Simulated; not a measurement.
**Charge state 0 of Sb_Li (site 1) in Li5SbO5 (C2/m)**

One charge state (0) of a antisite in Li5SbO5 (C2/m), run in a cell of 88 host atoms with 1 Li taken out and 1 Sb put in.

Calculated with an electronic-structure code; plane-wave PAW DFT, PBEsol; relaxation and single points of a defect supercell.

### 1. Starting point

The cell holds 88 atoms: 39 Li, 9 Sb and 40 O. Its edges and angles: a = 10.478 Å, b = 10.478 Å, c = 11.601 Å, α = 107.4°, β = 107.4°, γ = 45.2°. It derives from Li5SbO5 (space group C2/m). Nearest the centre at fractional (0.656, 0.656, 0.570): Sb81 at 0.00 Å, O73 at 2.00 Å, O66 at 2.05 Å, O44 at 2.05 Å, O87 at 2.07 Å, O85 at 2.22 Å, Li47 at 2.62 Å, Li25 at 2.62 Å.

Known beforehand: the electronic dielectric constant, (3.28, 3.42, 3.24), and the static one, principal values (10.17, 11.71, 14.19), from a response run on this crystal (DFPT, PBEsol) at that run's own cell.

The cell's shortest repeat is 8.1 Å.

### 2. Geometry, PBEsol

Random displacements of about 0.05 Å break the site symmetry at the start, so that the relaxation can reach a distorted minimum if there is one. Forces are taken at one point at (¼, ¼, ¼).

Contents of q0.relax/input.yaml:

```yaml
crystal:
  lattice:
    - [9.67252098, -4.02857631, -0.00426999]
    - [9.67252098, 4.02857631, -0.00426999]
    - [-3.76185093, 0.0, 10.97365032]
  atoms:
    - { symbol: Li, position: [0.14416166, 0.14416166, 0.32854629] }
    - { symbol: Li, position: [0.0, 0.0, 0.25] }
    - { symbol: Li, position: [0.34427385, 0.34427385, 0.43001391] }
    - { symbol: Li, position: [0.15572615, 0.15572615, 0.06998609] }
    - { symbol: Li, position: [0.35583834, 0.35583834, 0.17145371] }
    - { symbol: Sb, position: [0.0, 0.0, 0.0] }
    - { symbol: O, position: [0.07251339, 0.07251339, 0.41288109] }
    - { symbol: O, position: [0.25, 0.25, 0.0] }
    - { symbol: O, position: [0.42104472, 0.42104472, 0.34073076] }
    - { symbol: O, position: [0.07895528, 0.07895528, 0.15926924] }
    - { symbol: O, position: [0.42748661, 0.42748661, 0.08711891] }
    - { symbol: Li, position: [0.14416166, 0.14416166, 0.82854629] }
    - { symbol: Li, position: [0.0, 0.0, 0.75] }
    - { symbol: Li, position: [0.34427385, 0.34427385, 0.93001391] }
    - { symbol: Li, position: [0.15572615, 0.15572615, 0.56998609] }
    - { symbol: Li, position: [0.35583834, 0.35583834, 0.67145371] }
    - { symbol: Sb, position: [0.0, 0.0, 0.5] }
    - { symbol: O, position: [0.07251339, 0.07251339, 0.91288109] }
    - { symbol: O, position: [0.25, 0.25, 0.5] }
    - { symbol: O, position: [0.42104472, 0.42104472, 0.84073076] }
    - { symbol: O, position: [0.07895528, 0.07895528, 0.65926924] }
    - { symbol: O, position: [0.42748661, 0.42748661, 0.58711891] }
    - { symbol: Li, position: [0.14416166, 0.64416166, 0.32854629] }
    - { symbol: Li, position: [0.0, 0.5, 0.25] }
    - { symbol: Li, position: [0.34427385, 0.84427385, 0.43001391] }
    - { symbol: Li, position: [0.15572615, 0.65572615, 0.06998609] }
    - { symbol: Li, position: [0.35583834, 0.85583834, 0.17145371] }
    - { symbol: Sb, position: [0.0, 0.5, 0.0] }
    - { symbol: O, position: [0.07251339, 0.57251339, 0.41288109] }
    - { symbol: O, position: [0.25, 0.75, 0.0] }
    - { symbol: O, position: [0.42104472, 0.92104472, 0.34073076] }
    - { symbol: O, position: [0.07895528, 0.57895528, 0.15926924] }
    - { symbol: O, position: [0.42748661, 0.92748661, 0.08711891] }
    - { symbol: Li, position: [0.14416166, 0.64416166, 0.82854629] }
    - { symbol: Li, position: [0.0, 0.5, 0.75] }
    - { symbol: Li, position: [0.34427385, 0.84427385, 0.93001391] }
    - { symbol: Li, position: [0.15572615, 0.65572615, 0.56998609] }
    - { symbol: Li, position: [0.35583834, 0.85583834, 0.67145371] }
    - { symbol: Sb, position: [0.0, 0.5, 0.5] }
    - { symbol: O, position: [0.07251339, 0.57251339, 0.91288109] }
    - { symbol: O, position: [0.25, 0.75, 0.5] }
    - { symbol: O, position: [0.42104472, 0.92104472, 0.84073076] }
    - { symbol: O, position: [0.07895528, 0.57895528, 0.65926924] }
    - { symbol: O, position: [0.42748661, 0.92748661, 0.58711891] }
    - { symbol: Li, position: [0.64416166, 0.14416166, 0.32854629] }
    - { symbol: Li, position: [0.5, 0.0, 0.25] }
    - { symbol: Li, position: [0.84427385, 0.34427385, 0.43001391] }
    - { symbol: Li, position: [0.65572615, 0.15572615, 0.06998609] }
    - { symbol: Li, position: [0.85583834, 0.35583834, 0.17145371] }
    - { symbol: Sb, position: [0.5, 0.0, 0.0] }
    - { symbol: O, position: [0.57251339, 0.07251339, 0.41288109] }
    - { symbol: O, position: [0.75, 0.25, 0.0] }
    - { symbol: O, position: [0.92104472, 0.42104472, 0.34073076] }
    - { symbol: O, position: [0.57895528, 0.07895528, 0.15926924] }
    - { symbol: O, position: [0.92748661, 0.42748661, 0.08711891] }
    - { symbol: Li, position: [0.64416166, 0.14416166, 0.82854629] }
    - { symbol: Li, position: [0.5, 0.0, 0.75] }
    - { symbol: Li, position: [0.84427385, 0.34427385, 0.93001391] }
    - { symbol: Li, position: [0.65572615, 0.15572615, 0.56998609] }
    - { symbol: Li, position: [0.85583834, 0.35583834, 0.67145371] }
    - { symbol: Sb, position: [0.5, 0.0, 0.5] }
    - { symbol: O, position: [0.57251339, 0.07251339, 0.91288109] }
    - { symbol: O, position: [0.75, 0.25, 0.5] }
    - { symbol: O, position: [0.92104472, 0.42104472, 0.84073076] }
    - { symbol: O, position: [0.57895528, 0.07895528, 0.65926924] }
    - { symbol: O, position: [0.92748661, 0.42748661, 0.58711891] }
    - { symbol: Li, position: [0.64416166, 0.64416166, 0.32854629] }
    - { symbol: Li, position: [0.5, 0.5, 0.25] }
    - { symbol: Li, position: [0.84427385, 0.84427385, 0.43001391] }
    - { symbol: Li, position: [0.65572615, 0.65572615, 0.06998609] }
    - { symbol: Li, position: [0.85583834, 0.85583834, 0.17145371] }
    - { symbol: Sb, position: [0.5, 0.5, 0.0] }
    - { symbol: O, position: [0.57251339, 0.57251339, 0.41288109] }
    - { symbol: O, position: [0.75, 0.75, 0.0] }
    - { symbol: O, position: [0.92104472, 0.92104472, 0.34073076] }
    - { symbol: O, position: [0.57895528, 0.57895528, 0.15926924] }
    - { symbol: O, position: [0.92748661, 0.92748661, 0.08711891] }
    - { symbol: Li, position: [0.64416166, 0.64416166, 0.82854629] }
    - { symbol: Li, position: [0.5, 0.5, 0.75] }
    - { symbol: Li, position: [0.84427385, 0.84427385, 0.93001391] }
    - { symbol: Sb, position: [0.65572615, 0.65572615, 0.56998609] }
    - { symbol: Li, position: [0.85583834, 0.85583834, 0.67145371] }
    - { symbol: Sb, position: [0.5, 0.5, 0.5] }
    - { symbol: O, position: [0.57251339, 0.57251339, 0.91288109] }
    - { symbol: O, position: [0.75, 0.75, 0.5] }
    - { symbol: O, position: [0.92104472, 0.92104472, 0.84073076] }
    - { symbol: O, position: [0.57895528, 0.57895528, 0.65926924] }
    - { symbol: O, position: [0.92748661, 0.92748661, 0.58711891] }
  host:
    repeats: [2, 2, 2]
    atoms:
      - { symbol: Li, position: [0.28832333, 0.28832333, 0.65709259] }
      - { symbol: Li, position: [0.0, 0.0, 0.5] }
      # ... 9 more atoms of the perfect host
basis:
  ecutwfc: 420
  xc_grid: 2
hamiltonian:
  xc: pbesol
kpoints:
  mp_grid: { grid: [1, 1, 1], shift: [0.25, 0.25, 0.25] }
scf:
  occupations: { method: fixed }
  max_iter: 80
output:
  forces: true
  charged_corrections:
    epsilon: [3.28, 3.42, 3.24]
    static_epsilon: [[14.06, 0.0, 0.71], [0.0, 11.71, 0.0], [0.71, 0.0, 10.3]]
    defect_position: [0.655726, 0.655726, 0.569986]
relax:
  f_tol: 0.02
  max_steps: 80
  random_displacement: { amplitude: 0.05, seed: 3036 }
checkpoint:
  write: "../q0.relax.run"
  compress: false
  write_wavefunctions: true
  write_every: 100000
```

Launch:

```bash
> dft run input.yaml --threads 4 --pin off --max-ram 7536MiB --backend cpu --events-out ev --progress --plain --runs-dir out
```

Numbers of over 12 decimals in the logs are rounded to 6 here.

The log of the run:

```text
[... repeated set-up lines and file paths are left out, and long positions are rounded to six places ...]
Engine: dft, aarch64-unknown-linux-gnu
Pseudopotentials: kind: paw
Pseudopotential: Li, paw, valence charge 3, recommended cutoff 420 eV (normal), Li.paw
Pseudopotential: Sb, paw, valence charge 15, recommended cutoff 420 eV (normal), Sb.paw
Pseudopotential: O, paw, valence charge 6, recommended cutoff 420 eV (normal), O.paw
Functional definition: PBEsol
  exchange = pbesol_x
  correlation = pbesol_c
Crystal: 88 atoms, lattice volume = 855.080 Å³
Basis set: ecut = 420 eV, 16739 PW (Γ), exchange–correlation on 144×144×160 points (8 copies of the dense FFT grid, shifted against one another)
Bands: 334, of which v1, the nominal top of the filled ones, is band 246 counted from 1 (245 counted from 0)
Symmetry: 1 space group operations
k-points: 1
Non-local potential: Li, projectors of the file, l = 0: 3, l = 1: 2, l = 2: 1
Non-local potential: Sb, projectors of the file, l = 0: 2, l = 1: 2, l = 2: 2, l = 3: 2
Non-local potential: O, projectors of the file, l = 0: 2, l = 1: 2, l = 2: 1
PAW form: soft (Blöchl's): semilocal exchange-correlation on the pseudo side does not see the compensation charge
PAW frozen core: Sb, regenerated for the run's functional, and the local potential with it (the file was generated under x = pbe(κ = 0.804, μ = 0.219515), c = pbe(β = 0.066725))
PAW frozen core: O, regenerated for the run's functional, and the local potential with it (the file was generated under x = pbe(κ = 0.804, μ = 0.219515), c = pbe(β = 0.066725))
PAW one-centre angular grid: Li, 110 points (default); XC on 64 Gauss nodes
PAW one-centre angular grid: Sb, 590 points (default); XC on 64 Gauss nodes
PAW one-centre angular grid: O, 110 points (default); XC on 64 Gauss nodes
Initial density: superposition of atomic densities (neutral atoms: chi_scale 0, normalization atom), corrected by the library's trained network
Initial wavefunctions: pseudopotential atomic-orbital guess
Functional: x = pbesol(κ = 0.804, μ = 0.123457), c = pbesol(β = 0.046)
SCF iter   1: F=—  HF=-88079.378711 eV  |F-HF|=—  |Δ(HF+E_count)|=         —  Δρ=1.47e-2  dr2=2.15e0  ethr=1.77e-3  ⟨swp⟩=4.0  Hψ=1044  notcnv=0  defer=85
preconditioner: auto → Resta (q_TF=auto, 2.488 Å⁻¹)  ε∞=3.3  [insulator: Δε(μ)=0.321 eV  Ē_g=15.165 eV  n_scr=214 (ndim 8)  ℏωp=22.9 eV  f_vac=0.081  ε∞_Penn≈3.3]
SCF iter   2: F=—  HF=-88078.946298 eV  |F-HF|=—  |Δ(HF+E_count)|=   4.32e-1  Δρ=7.46e-3  dr2=7.05e-1  ethr=4.37e-4  ⟨swp⟩=2.0  Hψ=445  notcnv=0  defer=86
SCF iter   3: F=—  HF=-88078.886313 eV  |F-HF|=—  |Δ(HF+E_count)|=   6.00e-2  Δρ=4.27e-3  dr2=2.58e-1  ethr=1.43e-4  ⟨swp⟩=3.0  Hψ=412  notcnv=0  defer=86
SCF iter   4: F=—  HF=-88078.857313 eV  |F-HF|=—  |Δ(HF+E_count)|=   2.90e-2  Δρ=1.66e-3  dr2=3.99e-2  ethr=5.24e-5  ⟨swp⟩=2.0  Hψ=344  notcnv=0  defer=86
SCF iter   5: F=—  HF=-88078.852399 eV  |F-HF|=—  |Δ(HF+E_count)|=   4.91e-3  Δρ=7.87e-4  dr2=7.85e-3  ethr=8.12e-6  ⟨swp⟩=2.0  Hψ=360  notcnv=0  defer=86
SCF iter   6: F=—  HF=-88078.851258 eV  |F-HF|=—  |Δ(HF+E_count)|=   1.14e-3  Δρ=4.08e-4  dr2=2.57e-3  ethr=1.59e-6  ⟨swp⟩=2.0  Hψ=414  notcnv=0  defer=86
SCF iter   7: F=—  HF=-88078.851110 eV  |F-HF|=—  |Δ(HF+E_count)|=   1.48e-4  Δρ=1.59e-4  dr2=3.04e-4  ethr=5.21e-7  ⟨swp⟩=2.0  Hψ=358  notcnv=0  defer=86
SCF iter   8: F=—  HF=-88078.851130 eV  |F-HF|=—  |Δ(HF+E_count)|=   2.02e-5  Δρ=7.00e-5  dr2=8.06e-5  ethr=6.18e-8  ⟨swp⟩=2.0  Hψ=412  notcnv=0  defer=86
SCF iter   9: F=-88078.851150 eV  HF=-88078.851147 eV  |F-HF|=2.75e-6  |Δ(HF+E_count)|=   1.71e-5  Δρ=2.97e-5  dr2=9.02e-6  ethr=2.03e-9  ⟨swp⟩=3.0  Hψ=1097  notcnv=0
SCF 1 converged in 9 iterations: F = -88078.851150 eV  dr2 = 9.02e-6
  greatest PAW one-centre occupation: 1.000 electrons in one spin orbital (limit 2), on the Li atom at site 24 (counted from 0), in its partial waves of l = 0
relax step   1: F+E_penalty+E_count = -88078.85114995 eV  Δ(F+E_penalty+E_count) = +0.000e0 eV  max|allowed force component| = 5.798e0 eV/Å  Δτ_max = 0.0000 Å  (9 SCF iters, dr2 threshold 1.00e-5 eV, accepted)
[... the SCF cycles and remarks between the steps are left out from here to the last step ...]
relax step   2: F+E_penalty+E_count = -88082.34622988 eV  Δ(F+E_penalty+E_count) = -3.495e0 eV  max|allowed force component| = 3.046e0 eV/Å  Δτ_max = 0.1948 Å  (7 SCF iters, dr2 threshold 1.00e-4 eV, accepted)
relax step   3: F+E_penalty+E_count = -88083.37020174 eV  Δ(F+E_penalty+E_count) = -1.024e0 eV  max|allowed force component| = 1.322e0 eV/Å  Δτ_max = 0.1978 Å  (7 SCF iters, dr2 threshold 1.00e-4 eV, accepted)
relax step   4: F+E_penalty+E_count = -88083.87342871 eV  Δ(F+E_penalty+E_count) = -5.032e-1 eV  max|allowed force component| = 6.277e-1 eV/Å  Δτ_max = 0.2000 Å  (7 SCF iters, dr2 threshold 1.00e-4 eV, accepted)
relax step   5: F+E_penalty+E_count = -88084.17863413 eV  Δ(F+E_penalty+E_count) = -3.052e-1 eV  max|allowed force component| = 4.734e-1 eV/Å  Δτ_max = 0.2000 Å  (7 SCF iters, dr2 threshold 7.43e-5 eV, accepted)
relax step   6: F+E_penalty+E_count = -88084.46911593 eV  Δ(F+E_penalty+E_count) = -2.905e-1 eV  max|allowed force component| = 6.969e-1 eV/Å  Δτ_max = 0.2000 Å  (7 SCF iters, dr2 threshold 5.05e-5 eV, accepted)
relax step   7: F+E_penalty+E_count = -88084.41291031 eV  Δ(F+E_penalty+E_count) = +5.621e-2 eV  max|allowed force component| = 7.778e-1 eV/Å  Δτ_max = 0.1916 Å  (6 SCF iters, dr2 threshold 1.00e-4 eV, rejected (line search))
relax step   8: F+E_penalty+E_count = -88084.59048256 eV  Δ(F+E_penalty+E_count) = -1.214e-1 eV  max|allowed force component| = 2.034e-1 eV/Å  Δτ_max = 0.0940 Å  (10 SCF iters, accepted)
relax step   9: F+E_penalty+E_count = -88084.60960505 eV  Δ(F+E_penalty+E_count) = -1.912e-2 eV  max|allowed force component| = 1.638e-1 eV/Å  Δτ_max = 0.0628 Å  (7 SCF iters, dr2 threshold 3.52e-6 eV, accepted)
relax step  10: F+E_penalty+E_count = -88084.55563056 eV  Δ(F+E_penalty+E_count) = +5.397e-2 eV  max|allowed force component| = 4.314e-1 eV/Å  Δτ_max = 0.1500 Å  (8 SCF iters, dr2 threshold 2.29e-6 eV, rejected (line search))
relax step  11: F+E_penalty+E_count = -88084.62504780 eV  Δ(F+E_penalty+E_count) = -1.544e-2 eV  max|allowed force component| = 7.112e-2 eV/Å  Δτ_max = 0.0441 Å  (9 SCF iters, accepted)
relax step  12: F+E_penalty+E_count = -88084.60093100 eV  Δ(F+E_penalty+E_count) = +2.412e-2 eV  max|allowed force component| = 4.528e-1 eV/Å  Δτ_max = 0.0750 Å  (8 SCF iters, dr2 threshold 9.53e-7 eV, rejected (line search))
relax step  13: F+E_penalty+E_count = -88084.62460966 eV  Δ(F+E_penalty+E_count) = +4.381e-4 eV  max|allowed force component| = 1.976e-1 eV/Å  Δτ_max = 0.0375 Å  (9 SCF iters, rejected (line search))
relax step  14: F+E_penalty+E_count = -88084.62896871 eV  Δ(F+E_penalty+E_count) = -3.921e-3 eV  max|allowed force component| = 3.234e-2 eV/Å  Δτ_max = 0.0183 Å  (8 SCF iters, accepted)
relax step  15: F+E_penalty+E_count = -88084.62981465 eV  Δ(F+E_penalty+E_count) = -8.459e-4 eV  max|allowed force component| = 3.160e-2 eV/Å  Δτ_max = 0.0159 Å  (8 SCF iters, accepted)
relax step  16: F+E_penalty+E_count = -88084.62983306 eV  Δ(F+E_penalty+E_count) = -1.842e-5 eV  max|allowed force component| = 6.481e-2 eV/Å  Δτ_max = 0.0563 Å  (8 SCF iters, accepted)
relax step  17: F+E_penalty+E_count = -88084.63189376 eV  Δ(F+E_penalty+E_count) = -2.061e-3 eV  max|allowed force component| = 2.113e-2 eV/Å  Δτ_max = 0.0070 Å  (5 SCF iters, dr2 threshold 4.01e-6 eV, accepted)
relax step  18: F+E_penalty+E_count = -88084.63354417 eV  Δ(F+E_penalty+E_count) = -1.650e-3 eV  max|allowed force component| = 2.281e-1 eV/Å  Δτ_max = 0.0977 Å  (10 SCF iters, accepted)
relax step  19: F+E_penalty+E_count = -88084.64050730 eV  Δ(F+E_penalty+E_count) = -6.963e-3 eV  max|allowed force component| = 1.312e-1 eV/Å  Δτ_max = 0.0537 Å  (7 SCF iters, dr2 threshold 5.53e-6 eV, accepted)
relax step  20: F+E_penalty+E_count = -88084.65099774 eV  Δ(F+E_penalty+E_count) = -1.049e-2 eV  max|allowed force component| = 9.639e-2 eV/Å  Δτ_max = 0.0442 Å  (7 SCF iters, dr2 threshold 5.70e-6 eV, accepted)
relax step  21: F+E_penalty+E_count = -88084.65699443 eV  Δ(F+E_penalty+E_count) = -5.997e-3 eV  max|allowed force component| = 1.246e-1 eV/Å  Δτ_max = 0.0637 Å  (7 SCF iters, dr2 threshold 3.07e-6 eV, accepted)
relax step  22: F+E_penalty+E_count = -88084.66285191 eV  Δ(F+E_penalty+E_count) = -5.857e-3 eV  max|allowed force component| = 5.031e-2 eV/Å  Δτ_max = 0.0422 Å  (6 SCF iters, dr2 threshold 8.38e-6 eV, accepted)
relax step  23: F+E_penalty+E_count = -88084.63087028 eV  Δ(F+E_penalty+E_count) = +3.198e-2 eV  max|allowed force component| = 3.843e-1 eV/Å  Δτ_max = 0.0576 Å  (8 SCF iters, dr2 threshold 4.12e-7 eV, rejected (line search))
relax step  24: F+E_penalty+E_count = -88084.66620835 eV  Δ(F+E_penalty+E_count) = -3.356e-3 eV  max|allowed force component| = 7.104e-2 eV/Å  Δτ_max = 0.0277 Å  (9 SCF iters, accepted)
relax step  25: F+E_penalty+E_count = -88084.66446895 eV  Δ(F+E_penalty+E_count) = +1.739e-3 eV  max|allowed force component| = 1.025e-1 eV/Å  Δτ_max = 0.0642 Å  (7 SCF iters, dr2 threshold 8.22e-7 eV, rejected (line search))
relax step  26: F+E_penalty+E_count = -88084.66801094 eV  Δ(F+E_penalty+E_count) = -1.803e-3 eV  max|allowed force component| = 2.673e-2 eV/Å  Δτ_max = 0.0249 Å  (8 SCF iters, accepted)
SCF iter   1: F=—  HF=-88084.669069 eV  |F-HF|=—  |Δ(HF+E_count)|=         —  Δρ=2.97e-4  dr2=3.86e-4  ethr=1.04e-6  ⟨swp⟩=4.0  Hψ=571  notcnv=0  defer=86
SCF iter   2: F=—  HF=-88084.669014 eV  |F-HF|=—  |Δ(HF+E_count)|=   5.55e-5  Δρ=1.49e-4  dr2=1.01e-4  ethr=7.84e-8  ⟨swp⟩=2.0  Hψ=382  notcnv=0  defer=84
SCF iter   3: F=—  HF=-88084.668995 eV  |F-HF|=—  |Δ(HF+E_count)|=   1.92e-5  Δρ=7.05e-5  dr2=3.76e-5  ethr=2.05e-8  ⟨swp⟩=2.0  Hψ=457  notcnv=0  defer=84
SCF iter   4: F=—  HF=-88084.668342 eV  |F-HF|=—  |Δ(HF+E_count)|=   6.53e-4  Δρ=1.53e-5  dr2=1.84e-6  ethr=7.64e-9  ⟨swp⟩=2.0  Hψ=401  notcnv=0  defer=84
SCF iter   5: F=—  HF=-88084.668342 eV  |F-HF|=—  |Δ(HF+E_count)|=   1.57e-7  Δρ=8.92e-6  dr2=5.78e-7  ethr=3.74e-10  ⟨swp⟩=2.0  Hψ=457  notcnv=0  defer=84
SCF iter   6: F=-88084.668342 eV  HF=-88084.668342 eV  |F-HF|=1.85e-8  |Δ(HF+E_count)|=   3.12e-8  Δρ=2.97e-6  dr2=5.26e-8  ethr=2.03e-11  ⟨swp⟩=3.0  Hψ=1152  notcnv=0
SCF 27 converged in 6 iterations: F = -88084.668342 eV  dr2 = 5.26e-8
relax step  27: F+E_penalty+E_count = -88084.66834174 eV  Δ(F+E_penalty+E_count) = -3.308e-4 eV  max|allowed force component| = 1.609e-2 eV/Å  Δτ_max = 0.0053 Å  (6 SCF iters, accepted)
NSCF: frozen V_eff on 1 k-points
the band table was solved once a step of the walk had ended and its energy, with any forces and stress, was formed, with the checks that follow a solve (1546 applications of the Hamiltonian). They found nothing against the state; [...]
SCF converged after 6 iterations
Free energy (F): -88084.668342 eV
Harris-Foulkes:  -88084.668342 eV  (|F-HF|=1.85e-8)
Internal energy: -88084.668342 eV  (E = F + TS)
E sigma→0 (E₀):  -88084.668342 eV
Fermi energy:    7.851308 eV
--- Per-component energies (eV) ---
  E_band       = -5053.442081
  E_kinetic    = 9829.527972
  E_local      = -37026.513978  (includes V_loc(G=0)·N_el)
  E_nonlocal   = 4000.034777
  E_hartree    = 14908.392455
  E_xc         = -4611.255137
  E_vxc        = -5210.383807  (∫ρ·V_xc dr)
  E_paw        = -47436.717553  (= ΣΔE_a)
  E_vpaw       = -6462.990966  (= ΣTr[D̂ρ^β])
  E_aug_tail   = 0.098333  (compensation charges beyond the density's cutoff)
  E_ewald      = -27752.633440
  E_core_change = 4.398229  (= ΣΔE_core)
  E_smearing   = -0.000000  (= −TS)
  E_closure    = -0.000000  (closes the sum)
  Σ components = -88084.668342   (vs F -88084.668342, Δ=0.00e0)
--- Forces (eV/Å), atoms counted from 1 ---
  atom   1  Li     0.00162245     0.00048474    -0.00066198
  atom   2  Li    -0.00056540    -0.00083371    -0.00216947
  [... 22 atoms left out ...]
  atom  25  Li     0.00060734    -0.00230744     0.00108828
  [... 12 atoms left out ...]
  atom  38  Li     0.00071054     0.00285396     0.00000456
  [... 5 atoms left out ...]
  atom  44  O     -0.00112347    -0.00075394     0.00214622
  [... 2 atoms left out ...]
  atom  47  Li    -0.00210232    -0.00002759     0.00193357
  [... 12 atoms left out ...]
  atom  60  Li    -0.00060445    -0.00069520     0.00282004
  [... 5 atoms left out ...]
  atom  66  O     -0.00022649     0.00750599     0.00111805
  [... 6 atoms left out ...]
  atom  73  O      0.00691073     0.00272024     0.00196785
  [... 7 atoms left out ...]
  atom  81  Sb    -0.00537071    -0.00381190    -0.00942054
  [... 3 atoms left out ...]
  atom  85  O     -0.00764798     0.00197741     0.00359706
  [... 1 atom left out ...]
  atom  87  O      0.00289405    -0.00084328    -0.00083122
  [... 1 atom left out ...]
  max |Σ_I F_I| component: 9.67e-5 eV/Å
--- Band table (eV) ---
  k-point 0: bands = ["-37.1771", "-37.0608", "-37.0338", "-37.0306", [... 326 left out ...] "17.5388", "17.6209", "17.7370", "17.8002"]
--- Relaxed structure (27 steps of the walk, 21 accepted, 0 SCFs on fresh bases) ---
  F+E_penalty+E_count = -88084.66834174 eV   max|allowed force component| = 1.609e-2 eV/Å
  atoms:
    - { symbol: Li, position: [0.148394, 0.143345, 0.329838] }
    - { symbol: Li, position: [0.006204, -0.004385, 0.249860] }
    [... 22 atoms left out ...]
    - { symbol: Li, position: [0.352364, 0.844869, 0.439918] }
    [... 12 atoms left out ...]
    - { symbol: Li, position: [0.325795, 0.882414, 0.674596] }
    [... 5 atoms left out ...]
    - { symbol: O, position: [0.381599, 0.997279, 0.600218] }
    [... 2 atoms left out ...]
    - { symbol: Li, position: [0.842428, 0.346110, 0.421938] }
    [... 12 atoms left out ...]
    - { symbol: Li, position: [0.865003, 0.339621, 0.684190] }
    [... 5 atoms left out ...]
    - { symbol: O, position: [0.942850, 0.418099, 0.587237] }
    [... 6 atoms left out ...]
    - { symbol: O, position: [0.583155, 0.532076, 0.389296] }
    [... 7 atoms left out ...]
    - { symbol: Sb, position: [0.671290, 0.684841, 0.622752] }
    [... 3 atoms left out ...]
    - { symbol: O, position: [0.766822, 0.767484, 0.519564] }
    [... 1 atom left out ...]
    - { symbol: O, position: [0.603624, 0.545080, 0.662881] }
    [... 1 atom left out ...]
```

Wall time 6.5 min (4 threads of Arm Neoverse V1, shared host); peak memory 1.9 GiB.

(Continued in part 2 of 2.)

[Logs are printed without paths, hosts, clocks, repeated set-up lines and the standing remarks that a program may print on its own settings, such as how far it seeks lower states.]

[Hosts, paths, dates, database ids (printed as entryN), source tags and the programs' standing remarks are cut or masked in the printed files.]

[A defect's name tells the site on which it was built; relaxed atoms can leave that site.]

[For some hosts the program warned that the k-mesh of the response run may be too coarse for force constants and the static dielectric constant; such warnings are not shown here.]
